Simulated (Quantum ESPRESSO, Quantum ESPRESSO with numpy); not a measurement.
# GeS: band edges, effective masses and transport, part 2 of 3

How do electrons and holes move in GeS? Find the band edges, their curvature and the transport coefficients against doping.

Quantum ESPRESSO 7.5; DFT PBE, scalar-relativistic, plane waves, PseudoDojo norm-conserving pseudopotentials.

So far, gap (eV): step 7 (effective masses) 1.12.

**8. Boltzmann transport at constant relaxation time (continued)**

Rigid bands, constant relaxation time; rows that the mesh does not resolve are left out. Transport, by row, the first 40 of 47 rows:

```
T (K)  doping (cm^-3, + holes)  mu - E_VBM (eV)  S x (uV/K)  S y (uV/K)  S z (uV/K)  sigma/tau x (1/(Ω m s))  sigma/tau y (1/(Ω m s))  sigma/tau z (1/(Ω m s))  kappa_e/tau x (W/(m K s))  kappa_e/tau y (W/(m K s))  kappa_e/tau z (W/(m K s))  S² sigma/tau x (W/(m K² s))  S² sigma/tau y (W/(m K² s))  S² sigma/tau z (W/(m K² s))  R_H, B along z (cm³/C)  Lorenz number (1e-8 V²/K²)  conductivity mass (m_e)  minority/majority carriers  mean S with tau ~ 1/DOS (uV/K)
  300                 -1.00e21             1.39       -45.2       -48.1       -48.9                  1.30e20                  3.92e19                  4.71e19                    8.58e14                    2.60e14                    3.16e14                      2.66e11                      9.08e10                      1.13e11                -0.00534                        2.21                    0.391                    3.50e-25                           -26.6
  300                 -3.00e20            1.282         -81      -120.6        -120                  5.14e19                  1.19e19                  1.45e19                    3.47e14                    7.40e13                    8.78e13                      3.37e11                      1.73e11                      2.09e11                 -0.0162                        2.18                    0.326                    7.90e-23                           -21.8
  300                 -1.00e20            1.216      -105.2      -184.8      -202.1                  2.21e19                  3.10e18                  3.55e18                    1.67e14                    2.64e13                    2.71e13                      2.44e11                      1.06e11                      1.45e11                 -0.0498                        2.56                    0.294                    3.00e-21                           -24.8
  300                 -1.00e19            1.117      -245.7      -292.9      -349.4                  2.70e18                  2.45e17                  2.05e17                    1.66e13                    2.60e12                    2.35e12                      1.63e11                      2.10e10                      2.50e10                   -0.58                        2.29                    0.268                    1.40e-18                            -196
  300                 -3.00e18            1.081      -344.7      -385.3      -445.7                  8.21e17                  7.32e16                  5.80e16                    4.85e12                    7.57e11                    6.77e11                      9.76e10                      1.09e10                      1.15e10                   -1.96                         2.2                    0.266                    1.80e-17                            -298
  300                 -1.00e18            1.051      -438.4      -476.6      -538.3                  2.74e17                  2.44e16                  1.90e16                    1.60e12                    2.50e11                    2.23e11                      5.27e10                       5.55e9                       5.51e9                   -5.89                        2.17                    0.266                    1.70e-16                          -392.5
  300                 -1.00e17           0.9912      -636.5      -673.5      -735.7                  2.74e16                  2.44e15                  1.89e15                    1.59e11                    2.49e10                    2.22e10                      1.11e10                       1.11e9                       1.02e9                     -59                        2.16                    0.266                    1.80e-14                          -590.8
  300                  1.00e17           0.1727       820.5       861.4       825.2                  2.85e15                  1.86e15                  2.41e15                    1.81e10                    1.20e10                    1.07e10                       1.92e9                       1.38e9                       1.64e9                    53.3                        1.91                     1.19                    1.80e-14                           772.4
  300                  1.00e18           0.1131       622.2         663       626.8                  2.85e16                  1.86e16                  2.41e16                    1.81e11                    1.20e11                    1.07e11                      1.10e10                       8.18e9                       9.46e9                    5.32                        1.91                     1.19                    1.80e-16                           574.1
  300                  3.00e18           0.0846       527.9       568.4       532.1                  8.54e16                  5.59e16                  7.23e16                    5.42e11                    3.62e11                    3.21e11                      2.38e10                      1.81e10                      2.05e10                    1.77                        1.91                     1.19                    2.00e-17                           479.9
  300                  1.00e19           0.0528       425.2       464.8       428.2                  2.84e17                  1.88e17                  2.42e17                    1.80e12                    1.21e12                    1.07e12                      5.14e10                      4.05e10                      4.43e10                   0.531                        1.91                     1.18                    1.70e-18                           377.7
  300                  3.00e19           0.0228       333.4       370.8       333.1                  8.48e17                  5.72e17                  7.32e17                    5.40e12                    3.68e12                    3.26e12                      9.43e10                      7.87e10                      8.12e10                   0.176                        1.91                     1.18                    1.80e-19                           287.1
  300                  1.00e20          -0.0138       238.3       268.7       228.7                  2.80e18                  2.01e18                  2.49e18                    1.79e13                    1.28e13                    1.13e13                      1.59e11                      1.45e11                      1.30e11                  0.0518                        1.92                     1.16                    1.30e-20                           194.3
  300                  3.00e20          -0.0572       160.9       178.9       135.9                  8.46e18                  6.75e18                  7.38e18                    5.41e13                    4.33e13                    3.67e13                      2.19e11                      2.16e11                      1.36e11                  0.0161                        1.98                     1.12                    8.20e-22                             117
  300                  1.00e21          -0.1331        85.9        98.1        58.2                  2.96e19                  2.64e19                  1.95e19                    1.90e14                    1.76e14                    1.23e14                      2.18e11                      2.54e11                      6.61e10                 0.00381                        2.16                     1.12                    1.30e-23                            50.8
  600                 -1.00e21            1.378       -84.9       -96.2       -95.6                  1.22e20                  3.70e19                  4.46e19                    1.53e15                    4.58e14                    5.43e14                      8.84e11                      3.43e11                      4.08e11                -0.00538                        2.06                    0.414                    7.40e-13                           -42.5
  600                 -3.00e20            1.253      -143.6      -182.4      -183.6                  4.61e19                  1.14e19                  1.37e19                    5.83e14                    1.29e14                    1.50e14                      9.50e11                      3.79e11                      4.62e11                 -0.0169                        2.02                    0.356                    2.80e-11                           -61.9
  600                 -1.00e20            1.171        -204      -268.3      -276.2                  1.80e19                  3.53e18                  4.14e18                    2.35e14                    4.44e13                    4.79e13                      7.50e11                      2.54e11                      3.16e11                 -0.0495                        2.12                    0.329                    4.10e-10                          -109.9
  600                 -3.00e19            1.095      -287.9      -363.8      -379.2                  5.91e18                  9.99e17                  1.13e18                    7.67e13                    1.40e13                    1.42e13                      4.90e11                      1.32e11                      1.63e11                  -0.166                        2.17                    0.315                     5.90e-9                          -197.3
  600                 -1.00e19            1.034      -375.8      -454.5      -473.5                  2.03e18                  3.26e17                  3.64e17                    2.62e13                    4.78e12                    4.71e12                      2.87e11                      6.73e10                      8.15e10                  -0.502                        2.19                    0.311                     5.70e-8                          -287.4
  600                 -3.00e18           0.9703        -477      -556.7      -577.1                  6.16e17                  9.70e16                  1.08e17                    7.92e12                    1.45e12                    1.41e12                      1.40e11                      3.01e10                      3.58e10                   -1.68                        2.19                    0.309                     6.60e-7                          -389.6
  600                 -1.00e18            0.913        -571      -650.8      -671.7                  2.06e17                  3.23e16                  3.57e16                    2.65e12                    4.84e11                    4.70e11                      6.71e10                      1.37e10                      1.61e10                   -5.04                        2.19                    0.309                     6.00e-6                          -483.9
  600                 -1.00e17           0.7938      -768.8      -847.9      -869.2                  2.06e16                  3.23e15                  3.56e15                    2.71e11                    5.35e10                    5.14e10                      1.22e10                       2.32e9                       2.69e9                   -50.3                        2.28                    0.309                     6.00e-4                            -682
  600                  1.00e17           0.4103       911.3       941.9       890.1                  2.87e15                  2.39e15                  2.13e15                    7.24e10                    3.40e10                    2.63e10                       2.38e9                       2.12e9                       1.69e9                    41.4                        2.99                     1.15                     6.00e-4                           839.3
  600                  1.00e18           0.2912       722.9       745.5       694.1                  2.86e16                  2.39e16                  2.12e16                    3.24e11                    2.72e11                    1.89e11                      1.49e10                      1.33e10                      1.02e10                    4.19                        1.78                     1.15                     6.00e-6                           669.9
  600                  3.00e18           0.2343       628.4       650.9       599.5                  8.56e16                  7.16e16                  6.37e16                    9.62e11                    8.13e11                    5.66e11                      3.38e10                      3.03e10                      2.29e10                     1.4                        1.77                     1.15                     6.70e-7                           575.6
  600                  1.00e19           0.1717       524.8       547.2       495.8                  2.86e17                  2.39e17                  2.12e17                    3.20e12                    2.71e12                    1.89e12                      7.86e10                      7.16e10                      5.22e10                   0.419                        1.77                     1.15                     6.00e-8                           472.2
  600                  3.00e19           0.1138       430.7       452.6       401.3                  8.56e17                  7.20e17                  6.35e17                    9.61e12                    8.18e12                    5.68e12                      1.59e11                      1.48e11                      1.02e11                   0.139                        1.77                     1.15                     6.50e-9                           378.4
  600                  1.00e20           0.0479       328.9       349.3       298.4                  2.86e18                  2.44e18                  2.09e18                    3.21e13                    2.76e13                    1.92e13                      3.09e11                      2.97e11                      1.86e11                  0.0411                        1.78                     1.14                    5.40e-10                           277.6
  600                  3.00e20           -0.019       238.8       256.1       206.8                  8.59e18                  7.56e18                  6.05e18                    9.69e13                    8.59e13                    5.89e13                      4.90e11                      4.96e11                      2.59e11                  0.0131                        1.81                     1.14                    5.00e-11                           190.3
  600                  1.00e21          -0.1142       147.1       158.9       118.8                  2.87e19                  2.70e19                  1.74e19                    3.34e14                    3.10e14                    2.01e14                      6.21e11                      6.82e11                      2.46e11                 0.00346                        1.93                     1.16                    2.40e-12                           109.1
  900                 -1.00e21            1.355      -117.5      -136.7      -135.5                  1.14e20                  3.50e19                  4.21e19                    1.92e15                    6.25e14                    7.47e14                      1.58e12                      6.55e11                      7.72e11                -0.00535                        1.91                    0.442                     1.40e-8                           -61.3
  900                 -3.00e20             1.21      -191.9        -227      -227.6                  4.11e19                  1.09e19                  1.30e19                    6.94e14                    1.81e14                    2.11e14                      1.51e12                      5.61e11                      6.76e11                 -0.0173                        1.86                     0.39                     3.10e-7                          -107.7
  900                 -1.00e20            1.107      -269.3      -317.4      -320.5                  1.51e19                  3.57e18                  4.23e18                    2.58e14                    6.02e13                    6.82e13                      1.09e12                      3.59e11                      4.35e11                  -0.051                        1.88                     0.37                     3.60e-6                          -175.6
  900                 -3.00e19            1.006      -364.5      -418.9        -424                  4.73e18                  1.06e18                  1.24e18                    8.18e13                    1.83e13                    2.03e13                      6.28e11                      1.85e11                      2.23e11                  -0.169                         1.9                    0.361                     4.40e-5                            -269
  900                 -1.00e19           0.9181      -456.2      -512.3      -518.3                  1.60e18                  3.50e17                  4.11e17                    2.80e13                    6.39e12                    6.91e12                      3.33e11                      9.19e10                      1.10e11                  -0.506                        1.94                    0.358                     4.10e-4                          -360.6
  900                 -3.00e18           0.8242      -557.4        -610      -618.5                  4.85e17                  1.06e17                  1.24e17                    9.40e12                    2.84e12                    2.69e12                      1.51e11                      3.93e10                      4.73e10                   -1.67                        2.32                    0.357                      0.0045                          -462.5
  900                 -1.00e18           0.7414      -638.8      -658.9      -684.6                  1.68e17                  3.73e16                  4.32e16                    5.81e12                    3.47e12                    2.64e12                      6.88e10                      1.62e10                      2.03e10                   -4.68                        5.32                        -                       0.038                          -550.3
  900                 -1.00e17           0.6336      -604.5      -272.9      -459.4                  4.63e16                  1.32e16                  1.35e16                    1.13e13                    8.23e12                    6.40e12                      1.69e10                       9.80e8                       2.85e9                   -11.4                        39.6                        -                        0.61                          -610.9
  900                  1.00e17           0.5958      -434.4         100      -144.4                  3.30e16                  1.22e16                  1.12e16                    1.54e13                    8.80e12                    7.60e12                       6.22e9                       1.23e8                       2.34e8                   -9.51                        62.5                        -                        0.61                          -559.3
```

(Continued in part 3 of 3.)

Source: calculation with Quantum ESPRESSO with numpy.

Measured cost of this study's runs, whether or not they are used above (Quantum ESPRESSO's pw.x, PBE, GeS, 8 atoms, cutoff 78 Ry), all on 4 MPI ranks of Intel Xeon at 2.70GHz, shared host:

| run | k-mesh | dense mesh | runs | wall time |
| --- | --- | --- | --- | --- |
| SCF | 2×6×4 | – | 1 | 78 s |
| SCF | 4×8×6 | – | 1 | 3.8 min |
| states at fixed density | 6×14×12 | 6×14×12 | 1 | 7.6 min |
| bands at fixed density | – | – | 3 | 1.9 to 9.6 min each |

Each time is that of one step. Some steps read the files of earlier runs, which need not all be listed here.

[Launcher and loader lines and one remark on files are left out of these logs.]

[Logs are printed without paths, hosts, clocks, repeated set-up lines and the standing remarks that a program may print on its own settings, such as how far it seeks lower states.]

[Hosts, paths, dates, database ids (printed as entryN), source tags and the programs' standing remarks are cut or masked in the printed files.]
